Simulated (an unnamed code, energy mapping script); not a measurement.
# EuS in the rock-salt structure: exchange couplings from total energies, part 3 of 3

Aim: the exchange couplings of EuS in the rock-salt structure from the energies of a few collinear orders, and the ordering temperature that they give.

PBE with U = 6 eV on Eu f, ortho-atomic projectors; plane waves, U on orthogonalised atomic orbitals unless named otherwise, collinear spin, no spin–orbit coupling.

So far. Step 9 (Order 6: uncompensated ++−, cell C of 6 atoms): The run ends ferrimagnetic, 4.65 meV a magnetic atom above the parallel order of its cell. Step 10 (Run 7 (parallel; cell D, 6 atoms)): The run ends ferromagnetic. For each magnetic atom its energy differs from the parallel run of the first cell by -0.27 meV, an error that one common reference would have brought in.

### 11. Order 8: uncompensated ++−, cell D of 6 atoms

This order reverses 4 of the 12 neighbours at 4.24 Å, 4 of the 6 neighbours at 6.00 Å and 12 of the 24 neighbours at 7.35 Å, counted for an average magnetic atom.

input.yaml reads:

```yaml
crystal:
  lattice:
    - [0.0, 2.998857262, 2.998857262]
    - [-2.998857262, 0.0, -2.998857262]
    - [-5.997714524, -5.997714524, 5.997714524]
  atoms:
    - { symbol: Eu, position: [0.0, 0.0, 0.0], spin: 7.0 }
    - { symbol: Eu, position: [0.333333333, 0.666666667, 0.666666667], spin: 7.0 }
    - { symbol: Eu, position: [0.666666667, 0.333333333, 0.333333333], spin: -7.0 }
    - { symbol: S, position: [0.666666667, 0.333333333, 0.833333333] }
    - { symbol: S, position: [0.0, 0.0, 0.5] }
    - { symbol: S, position: [0.333333333, 0.666666667, 0.166666667] }
magnetization:
  spin_polarized: true
kpoints:
  mp_grid: { grid: [7, 7, 3] }
hamiltonian:
  xc: pbe
  hubbard:
    sites:
      - { species: Eu, l: f, u_eff: 6.0 }
      - { site: 0, l: f, u_eff: 6.0, starting_ns: [{ spin: up, occupation_matrix: eu1_major }, { spin: down, occupation_matrix: eu1_minor }] }
      - { site: 1, l: f, u_eff: 6.0, starting_ns: [{ spin: up, occupation_matrix: eu1_major }, { spin: down, occupation_matrix: eu1_minor }] }
      - { site: 2, l: f, u_eff: 6.0, starting_ns: [{ spin: up, occupation_matrix: eu1_minor }, { spin: down, occupation_matrix: eu1_major }] }
    projectors: ortho-atomic
    occupation_matrices:
      eu1_major:
        matrix:
          - [0.992, 0.0, 0.0, 0.0, 0.0, 0.0, 0.0]
          - [0.0, 0.994, 0.0, 0.0, 0.0, 0.001, 0.0]
          - [0.0, 0.0, 0.994, 0.0, 0.0, 0.0, -0.001]
          - [0.0, 0.0, 0.0, 0.995, 0.0, 0.0, 0.0]
          - [0.0, 0.0, 0.0, 0.0, 0.995, 0.0, 0.0]
          - [0.0, 0.001, 0.0, 0.0, 0.0, 0.993, 0.0]
          - [0.0, 0.0, -0.001, 0.0, 0.0, 0.0, 0.993]
      eu1_minor:
        matrix:
          - [0.003, 0.0, 0.0, 0.0, 0.0, 0.0, 0.0]
          - [0.0, 0.002, 0.0, 0.0, 0.0, -0.001, 0.0]
          - [0.0, 0.0, 0.002, 0.0, 0.0, 0.0, 0.001]
          - [0.0, 0.0, 0.0, 0.001, 0.0, 0.0, 0.0]
          - [0.0, 0.0, 0.0, 0.0, 0.001, 0.0, 0.0]
          - [0.0, -0.001, 0.0, 0.0, 0.0, 0.002, 0.0]
          - [0.0, 0.0, 0.001, 0.0, 0.0, 0.0, 0.002]
scf:
  occupations: { method: fermi_dirac, width: 0.05 }
output:
  eigenvalues: true
```

Run with:

```sh
dft run input.yaml --threads 4 --pin off --max-ram 8192MiB --backend cpu --events-out ev --progress --plain --runs-dir out
```

Numbers of over 12 decimals in the logs are rounded to 6 here.

The program printed:

```text
[...]
Crystal: 6 atoms, lattice volume = 161.815 Å³
Basis set: ecut = 420 eV, 3185 PW (Γ)
Bands: 54, of which v1, the nominal top of the filled ones, is band 35 counted from 1 (34 counted from 0)
Symmetry: 4 space group operations
k-points: 44 of 147
[...]
Starting moments: Σ|m| = 21 μB on 3 of 6 sites
[...]
k-point 0 ↑: bands = [... 31 lower, 7.8658, 7.9226, 7.9581, 7.9581, 8.5580, 8.5736, 8.5736, 11.1083, ... 15 higher]
  k-point 1 ↑: bands = [... 31 lower, 7.8658, 7.9598, 8.0273, 8.0273, 8.3411, 8.4482, 8.4482, 11.4036, ... 15 higher]
  k-point 2 ↑: bands = [... 31 lower, 7.8730, 7.9346, 7.9388, 7.9801, 8.2179, 8.3543, 8.4007, 11.3161, ... 15 higher]
  k-point 43 ↓: bands = [... 31 lower, 10.0639, 11.4536, 12.8095, 13.6248, 13.7993, 13.8711, 14.0769, 14.1900, ... 15 higher]
Occupation matrices written to <dir>
[key lines of the parts left out:]
SCF converged after 13 iterations
Magnetization: 7.0000 μB (38.0000 up, 31.0000 down)
Free energy (F): -29017.694409 eV
Fermi energy:    9.150152 eV
```

Run time: 23 s. Hardware: 4 threads of Arm Neoverse V1, shared host; peak memory 1 GiB.

The run ends ferrimagnetic, 2.35 meV a magnetic atom above the parallel order of its cell.

### 12. Order 9: parallel, cell E of 6 atoms

The parallel order again, as the reference for this cell.

This run holds the same structure in another cell (c 10.388 → 9.483 Å, α 90.0 → 102.9°, β 90.0 → 102.9°, γ 120.0 → 90.0°).

input.yaml, as its differences from that of step 11:

```diff
@@ -3,11 +3,11 @@
     - [0.0, 2.998857262, 2.998857262]
-    - [-2.998857262, 0.0, -2.998857262]
-    - [-5.997714524, -5.997714524, 5.997714524]
+    - [0.0, 2.998857262, -2.998857262]
+    - [-8.996571786, -2.998857262, 0.0]
   atoms:
     - { symbol: Eu, position: [0.0, 0.0, 0.0], spin: 7.0 }
-    - { symbol: Eu, position: [0.333333333, 0.666666667, 0.666666667], spin: 7.0 }
-    - { symbol: Eu, position: [0.666666667, 0.333333333, 0.333333333], spin: -7.0 }
-    - { symbol: S, position: [0.666666667, 0.333333333, 0.833333333] }
-    - { symbol: S, position: [0.0, 0.0, 0.5] }
-    - { symbol: S, position: [0.333333333, 0.666666667, 0.166666667] }
+    - { symbol: Eu, position: [0.333333333, 0.333333333, 0.666666667], spin: 7.0 }
+    - { symbol: Eu, position: [0.666666667, 0.666666667, 0.333333333], spin: 7.0 }
+    - { symbol: S, position: [0.833333333, 0.833333333, 0.666666667] }
+    - { symbol: S, position: [0.166666667, 0.166666667, 0.333333333] }
+    - { symbol: S, position: [0.5, 0.5, 0.0] }
 magnetization:
@@ -15,3 +15,3 @@
 kpoints:
-  mp_grid: { grid: [7, 7, 3] }
+  mp_grid: { grid: [6, 6, 6] }
 hamiltonian:
@@ -23,3 +23,3 @@
       - { site: 1, l: f, u_eff: 6.0, starting_ns: [{ spin: up, occupation_matrix: eu1_major }, { spin: down, occupation_matrix: eu1_minor }] }
-      - { site: 2, l: f, u_eff: 6.0, starting_ns: [{ spin: up, occupation_matrix: eu1_minor }, { spin: down, occupation_matrix: eu1_major }] }
+      - { site: 2, l: f, u_eff: 6.0, starting_ns: [{ spin: up, occupation_matrix: eu1_major }, { spin: down, occupation_matrix: eu1_minor }] }
     projectors: ortho-atomic
```

The program printed:

```text
[...]
Crystal: 6 atoms, lattice volume = 161.815 Å³
Basis set: ecut = 420 eV, 3159 PW (Γ)
Bands: 54, of which v1, the nominal top of the filled ones, is band 35 counted from 1 (34 counted from 0)
Symmetry: 24 space group operations
k-points: 46 of 216
[...]
Starting moments: Σ|m| = 21 μB on 3 of 6 sites
[...]
k-point 0 ↑: bands = [... 31 lower, 7.7860, 7.7860, 7.8179, 7.8179, 7.8518, 7.8518, 7.8519, 8.3655, ... 15 higher]
  k-point 1 ↑: bands = [... 31 lower, 7.7891, 7.7930, 7.7942, 7.8474, 7.8474, 7.8485, 7.8652, 8.3602, ... 15 higher]
  k-point 2 ↑: bands = [... 31 lower, 7.7999, 7.8053, 7.8137, 7.8349, 7.8349, 7.8383, 7.9432, 8.2808, ... 15 higher]
  k-point 45 ↓: bands = [... 31 lower, 14.3412, 14.3412, 15.2378, 15.2378, 15.6900, 16.2071, 16.2073, 16.2322, ... 15 higher]
Occupation matrices written to <dir>
[key lines of the parts left out:]
SCF converged after 12 iterations
Magnetization: 21.0000 μB (45.0000 up, 24.0000 down)
Free energy (F): -29017.700894 eV
Fermi energy:    9.131098 eV
```

The job ended after 31 s (4 threads; peak memory 1 GiB; 1.7 min of CPU time).

The run ends ferromagnetic. For each magnetic atom its energy differs from the parallel run of the first cell by -0.08 meV, an error that one common reference would have brought in.

### 13. Uncompensated ++− start in cell E (6 atoms)

This order reverses 5.33 of the 12 neighbours at 4.24 Å, 1.33 of the 6 neighbours at 6.00 Å and 16 of the 24 neighbours at 7.35 Å, counted for an average magnetic atom.

input.yaml, as its differences from that of step 12:

```diff
@@ -8,3 +8,3 @@
     - { symbol: Eu, position: [0.333333333, 0.333333333, 0.666666667], spin: 7.0 }
-    - { symbol: Eu, position: [0.666666667, 0.666666667, 0.333333333], spin: 7.0 }
+    - { symbol: Eu, position: [0.666666667, 0.666666667, 0.333333333], spin: -7.0 }
     - { symbol: S, position: [0.833333333, 0.833333333, 0.666666667] }
@@ -23,3 +23,3 @@
       - { site: 1, l: f, u_eff: 6.0, starting_ns: [{ spin: up, occupation_matrix: eu1_major }, { spin: down, occupation_matrix: eu1_minor }] }
-      - { site: 2, l: f, u_eff: 6.0, starting_ns: [{ spin: up, occupation_matrix: eu1_major }, { spin: down, occupation_matrix: eu1_minor }] }
+      - { site: 2, l: f, u_eff: 6.0, starting_ns: [{ spin: up, occupation_matrix: eu1_minor }, { spin: down, occupation_matrix: eu1_major }] }
     projectors: ortho-atomic
```

The program printed:

```text
[...]
Crystal: 6 atoms, lattice volume = 161.815 Å³
Basis set: ecut = 420 eV, 3159 PW (Γ)
Bands: 54, of which v1, the nominal top of the filled ones, is band 35 counted from 1 (34 counted from 0)
Symmetry: 8 space group operations
k-points: 46 of 216
[...]
Starting moments: Σ|m| = 21 μB on 3 of 6 sites
[...]
k-point 0 ↑: bands = [... 31 lower, 7.9175, 7.9175, 8.3746, 8.3746, 8.5549, 8.6250, 8.6250, 9.8558, ... 15 higher]
  k-point 1 ↑: bands = [... 31 lower, 7.9118, 7.9118, 8.3786, 8.3786, 8.4100, 8.6007, 8.6007, 9.7671, ... 15 higher]
  k-point 2 ↑: bands = [... 31 lower, 7.8972, 7.8972, 8.1880, 8.3887, 8.3887, 8.5515, 8.5515, 9.6634, ... 15 higher]
  k-point 45 ↓: bands = [... 31 lower, 9.8261, 10.9354, 11.3689, 13.5426, 13.6362, 13.7898, 13.8833, 14.0109, ... 15 higher]
Occupation matrices written to <dir>
[key lines of the parts left out:]
SCF converged after 12 iterations
Magnetization: 7.0000 μB (38.0000 up, 31.0000 down)
Free energy (F): -29017.689261 eV
Fermi energy:    9.142847 eV
```

Run time: 25 s. Hardware: 4 threads; peak memory 1 GiB.

The run ends ferrimagnetic, 3.88 meV a magnetic atom above the parallel order of its cell.

### 14. From energies to couplings

Each energy difference is a sum of couplings weighted by the pairs that the order reverses. A few near shells are fitted to the differences by least squares. Energies are those extrapolated to zero occupation width, not the free energies F.

Energies from the parallel order of the same cell:

| order | atoms | energy (meV a magnetic atom) | moments (μB) | moments kept as typed | opposed neighbours at 4.24, 6.00, 7.35 Å |
| --- | --- | --- | --- | --- | --- |
| parallel in cell A | 4 | 0.00 | 6.88 | yes | 0, 0, 0 |
| compensated +− in cell A | 4 | 6.09 | 6.88 | yes | 8, 0, 16 |
| parallel in cell B | 4 | 0.00 | 6.88 | yes | 0, 0, 0 |
| compensated +− in cell B | 4 | 3.47 | 6.88 | yes | 6, 6, 12 |
| parallel in cell C | 6 | 0.00 | 6.88 | yes | 0, 0, 0 |
| uncompensated ++− in cell C | 6 | 4.65 | 6.88 | yes | 6.67, 2.67, 8 |
| parallel in cell D | 6 | 0.00 | 6.88 | yes | 0, 0, 0 |
| uncompensated ++− in cell D | 6 | 2.35 | 6.88 | yes | 4, 4, 12 |
| parallel in cell E | 6 | 0.00 | 6.88 | yes | 0, 0, 0 |
| uncompensated ++− in cell E | 6 | 3.88 | 6.88 | yes | 5.33, 1.33, 16 |

Fitted to E = −Σ J e·e over ordered pairs of unit vectors (J > 0 favours parallel moments):

| pair | distance (Å) | neighbours | J (meV) |
| --- | --- | --- | --- |
| Eu–Eu | 4.24 | 12 | 0.382 |
| Eu–Eu | 6.00 | 6 | -0.0909 |
| Eu–Eu | 7.35 | 24 | 3.5e-4 |

Adding the shell at 8.48 Å gives 0.38, -0.092, 7.1e-5 and 0.0052 meV and a mean-field temperature of 31.6 K.

In mean field these couplings order at 31.3 K, at q = 0 (the pattern repeats with the chemical cell).

### 15. Monte Carlo

Mean field ignores fluctuations and overstates the ordering temperature, so the model is also sampled. The heat capacity peaks where order sets in.

Classical unit spins with these couplings on 8×8×8 copies of a cell that holds the lowest order (512 spins), heat-bath sweeps, cooled from random directions, 1009 sweeps to settle and 3027 measured at each temperature, averaged over 4 runs.

| T (K) | order along the lowest pattern | net moment | heat capacity (k_B a spin) |
| --- | --- | --- | --- |
| 3.76 | 0.95 | 0.95 | 1.01 |
| 6.43 | 0.91 | 0.91 | 1.09 |
| 10.4 | 0.84 | 0.84 | 1.17 |
| 13.1 | 0.79 | 0.79 | 1.29 |
| 15.8 | 0.73 | 0.73 | 1.36 |
| 19.8 | 0.60 | 0.60 | 1.78 |
| 22.4 | 0.47 | 0.47 | 2.10 |
| 25.1 | 0.27 | 0.27 | 1.60 |
| 27.8 | 0.15 | 0.15 | 0.70 |
| 31.8 | 0.10 | 0.10 | 0.36 |
| 34.4 | 0.09 | 0.09 | 0.27 |

The smoothed heat capacity peaks at 22.9 K.

### 16. What came out

```json
{"lowest order tried": "parallel", "largest fitted value, Eu–Eu at 4.24 Å": "0.382 meV", "ordering temperature, mean field": "31.3 K", "heat-capacity peak, Monte Carlo": "22.9 K"}
```

In words: Of the orders tried, EuS in the rock-salt structure prefers parallel moments under PBE+U (6 eV), and the heat capacity of the fitted model peaks near 23 K (Monte Carlo, classical spins). The largest fitted coupling is the Eu–Eu pair at 4.24 Å, ferromagnetic at 0.38 meV, across a ligand at about 90°. The orders also reverse pairs at 8.48 Å, which are not fitted, so the fitted values hold their part too. With 5 differences for 3 couplings the fit misses by 0.040 meV at most, a small part of the spread. Moments change by under 0.1 % against the parallel run of the same cell, so their size stays put. Monte Carlo puts the peak at 0.73 of the mean-field temperature, since mean field leaves out fluctuations. In tests on simple cubic and body-centred models such peaks lay 5 to 6 % under the bulk value. The parallel order holds 7 μB a magnetic atom, spin 3.5; the common factor (S+1)/S would raise the classical 22.9 K to 29.4 K, a correction that often overshoots. The classical value and the one scaled by (S+1)/S differ by a factor of 1.3, so closeness of either to the measured temperature is partly a matter of convention. The cell was built from a prototype and relaxed; a distortion that needs a larger cell, or another structure that the compound may prefer, is not captured.

1 further run of the session is left out of this account and of its counts and ranges: runs hit by known faults of a program or its files, repeats, responses too ill-conditioned to give a U, cells squeezed past sense, harmless faults, or fits whose shells could not be counted again from the structure.

Comparison with the measured values:

```
                             quantity  measured    PBE (U 6 eV)  PBE+U (6 eV), Monte Carlo  PBE+U (6 eV), Monte Carlo × (S+1)/S
               lattice constant a (Å)    5.9691  5.998 (+0.5 %)                          -                                    -
ordering temperature (spin model) (K)      16.6               -             22.9 (+38.0 %)                       29.4 (+77.4 %)
```

Measured values from pmc:9457925 (2022) and arxiv:0809.2529 (2008).

How well it matches: The lattice constant a is off by +0.5 %. The ordering temperature is off by +38.0 % at PBE+U (6 eV), Monte Carlo: a clear miss. The grades are ours: good and fair within 0.7 and 1.5 % for the lattice constant a. For lattice constants the calculation has a static lattice, without zero-point motion or thermal expansion.

[Logs and program files are shortened in this print: banners, set-up blocks, solver, clock and traceback lines can be left out without a mark of their own.]

[Logs are printed without paths, hosts, clocks, repeated set-up lines and the standing remarks that a program may print on its own settings, such as how far it seeks lower states.]

[Hosts, paths, dates, database ids (printed as entryN), source tags and the programs' standing remarks are cut or masked in the printed files.]

[Where a cell is said to come from a database of computed structures, the database is the Materials Project.]
